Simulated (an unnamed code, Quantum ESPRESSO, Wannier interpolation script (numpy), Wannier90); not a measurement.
# Spin Hall response of Pt, part 3 of 3

Aim: the intrinsic spin Hall conductivity of Pt and its change with filling.

Quantum ESPRESSO and Wannier90; PBE, plane waves, spinors with spin–orbit coupling; Wannier interpolation.

So far. Step 8 (Berry-phase sums): The model follows the run's bands within 1.5 eV of the Fermi energy to 5.5 meV r.m.s. and 24 meV at worst, inside the 50 and 400 meV that were set as limits. Step 8 (Berry-phase sums): On the meshes from coarse to fine the spin Hall component z:xy at 300 K reads 2163, 2162 and 2163 (hbar/e) S/cm. The last step changes it by under 1 %, so at the Fermi energy the sum has settled for this model.

## (9) Spin Hall conductivity by postw90

Level of this step: PBE plane-wave DFT on spinors with spin-orbit coupling, PseudoDojo norm-conserving fully relativistic potentials; Wannier interpolation, rigid bands, intrinsic parts (Wannier90).

postw90 gives one component by its own formula, as a check of size and sign.

w.win reads:

```
(the same file with)
berry = true
berry_task = shc
shc_method = qiao
berry_kmesh = 42 42 42
shc_alpha = 1
shc_beta = 2
shc_gamma = 3
kubo_adpt_smr = false
kubo_smr_fixed_en_width = 0.02
fermi_energy_min = 22.6483
fermi_energy_max = 24.6483
fermi_energy_step = 0.1
```

Started as:

```bash
$ OMP_NUM_THREADS=1 mpirun -n 4 postw90.x w > shc.out
```

The log of the run:

```text
[excerpt: banners, tables of k-points and intermediate centres left out]
                                    SYSTEM
                                    ------
                              Lattice Vectors (Ang)
                    a_1     0.000000   1.960900   1.960900
                    a_2     1.960900   0.000000   1.960900
                    a_3     1.960900   1.960900   0.000000
                   Unit Cell Volume:      15.07983  (Ang^3)
                        Reciprocal-Space Vectors (Ang^-1)
                    b_1    -1.602118   1.602118   1.602118
                    b_2     1.602118  -1.602118   1.602118
                    b_3     1.602118   1.602118  -1.602118
 *----------------------------------------------------------------------------*
 |   Site       Fractional Coordinate          Cartesian Coordinate (Ang)     |
 +----------------------------------------------------------------------------+
 | pt   1   0.00000   0.00000   0.00000   |    0.00000   0.00000   0.00000    |
 *----------------------------------------------------------------------------*
 *-------------------------------- POSTW90 -----------------------------------*
 |  Number of Wannier Functions               :                18             |
 |  Number of electrons per state             :                 1             |
 |  Scissor shift applied to conduction bands :             0.000             |
 |  Number of valence bands                   :       not defined             |
 |  Fermi energy     :      21 steps from   22.648 to   24.648 eV             |
 |  Output verbosity (1=low, 5=high)          :                 1             |
 |  Timing Level (1=low, 5=high)              :                 1             |
 |  Optimisation (0=memory, 3=speed)          :                 3             |
[... cut ...]
 +----------------------------------------------------------------------------+
 | Completeness relation is fully satisfied [Eq. (B1), PRB 56, 12847 (1997)]  |
 +----------------------------------------------------------------------------+
 |                  b_k Vectors (Ang^-1) and Weights (Ang^2)                  |
 |                  ----------------------------------------                  |
 |            No.         b_k(x)      b_k(y)      b_k(z)        w_b           |
 |            ---        --------------------------------     --------        |
 +----------------------------------------------------------------------------+
 |                           b_k Directions (Ang^-1)                          |
 |                           -----------------------                          |
 |            No.           x           y           z                         |
 |            ---        --------------------------------                     |
 +----------------------------------------------------------------------------+
 Reading restart information from file w.chk :
 written on   at 19:38:25 ... done
 Reading overlaps from w.mmn in get_AA_R
 Reading spin matrices from w.spn in get_SS_R : Created
 Reading spin matrices from w.spn in get_SHC_R : Created
 Reading overlaps from w.mmn in get_SHC_R
 Properties calculated in module  b e r r y
   * Spin Hall Conductivity
     Qiao's SHC (Phys.Rev.B 98.214402)
     Fermi energy scan
 Calculation started
 Interpolation grid: 42 42 42
 Using fixed smearing
       fixed smearing width    0.020 eV
 Output data files related to Spin Hall conductivity:
   * w-shc-fermiscan.dat
 All done: postw90 exiting
```

T = 0 K, mesh [42, 42, 42]. Table of spin Hall conductivity, z:xy by shift of the Fermi energy, zero at the Fermi energy typed for the model:

| shift of the Fermi energy (eV) | spin Hall conductivity, z:xy ((hbar/e) S/cm) |
| --- | --- |
| -1.000 | 257 |
| -0.900 | 304 |
| -0.800 | 445 |
| -0.700 | 614 |
| -0.600 | 681 |
| -0.500 | 827 |
| -0.400 | 928 |
| -0.300 | 1138 |
| -0.200 | 1455 |
| -0.100 | 1854 |
| 0.000 | 2105 |
| 0.100 | 2168 |
| 0.200 | 2021 |
| 0.300 | 1882 |
| 0.400 | 1755 |
| 0.500 | 1498 |
| 0.600 | 1375 |
| 0.700 | 1215 |
| 0.800 | 1024 |
| 0.900 | 871 |
| 1.000 | 775 |

The scan is centred on the Fermi energy typed for the model. At zero temperature and on this coarse mesh it is a rough check: at zero shift it gives 2105, and the dense sum at 300 K gave 2163 for this component, at a Fermi energy moved by +23 meV.

## (10) A check by hand

The volume an atom is 15.08 Å³, and its cube root, d = 2.47 Å, serves as a length scale. One conductance quantum over that length gives (e²/h)/d = 3.874×10⁻⁵ S / 2.47×10⁻⁸ cm = 1568 S/cm. The computed 2163 (ħ/e) × S/cm is 1.38 of that. For a sample with a resistivity of 50 μΩ cm (σ = 2×10⁴ S/cm, a value assumed for the example) the spin Hall angle, θ = (2e/ħ) σ_s/σ, would be 2 × 2163/20000 = 22 %; authors who leave out the factor 2 quote half of that.

## (11) Summary of results

```yaml
spin_hall_conductivity_z_xy_spin_current_field_at_300_k: 2163 (hbar/e) S/cm
orbital_hall_conductivity_z_xy_at_300_k_atom_centred_l_of_d_and_f_shells_and_p_of_p_block_atoms: 1542 (hbar/e) S/cm
wannier_functions: 18, miss along the path 5.5 meV r.m.s. near the Fermi energy
```

**Reading.** The spin Hall conductivity z:xy is 2163 (hbar/e) S/cm, of the size found in the strongest spin Hall conductors. Within ±1.0 eV this spin Hall component is largest in size, about 2187, with the Fermi energy shifted by 0.05 eV; away from zero shift the mesh wasn't checked. Along the transition series the intrinsic spin Hall conductivity tends to be negative up to about seven s and d electrons an atom and positive beyond, following the sign of L·S. This crystal has 10, and its sign follows the trend. Only the intrinsic part is computed; wherever there are carriers, scattering adds side-jump and skew parts of either sign.

[Logs and program files are shortened in this print: banners, set-up blocks, solver, clock and traceback lines can be left out without a mark of their own.]

[Logs are printed without paths, hosts, clocks, repeated set-up lines and the standing remarks that a program may print on its own settings, such as how far it seeks lower states.]

[Hosts, paths, dates, database ids (printed as entryN), source tags and the programs' standing remarks are cut or masked in the printed files.]

[Where a cell is said to come from a database of computed structures, the database is the Materials Project.]

[Lattice constants of own cells that a recipe calls measured were typed without a cited source.]

[This study's Quantum ESPRESSO runs used version 7.5.]
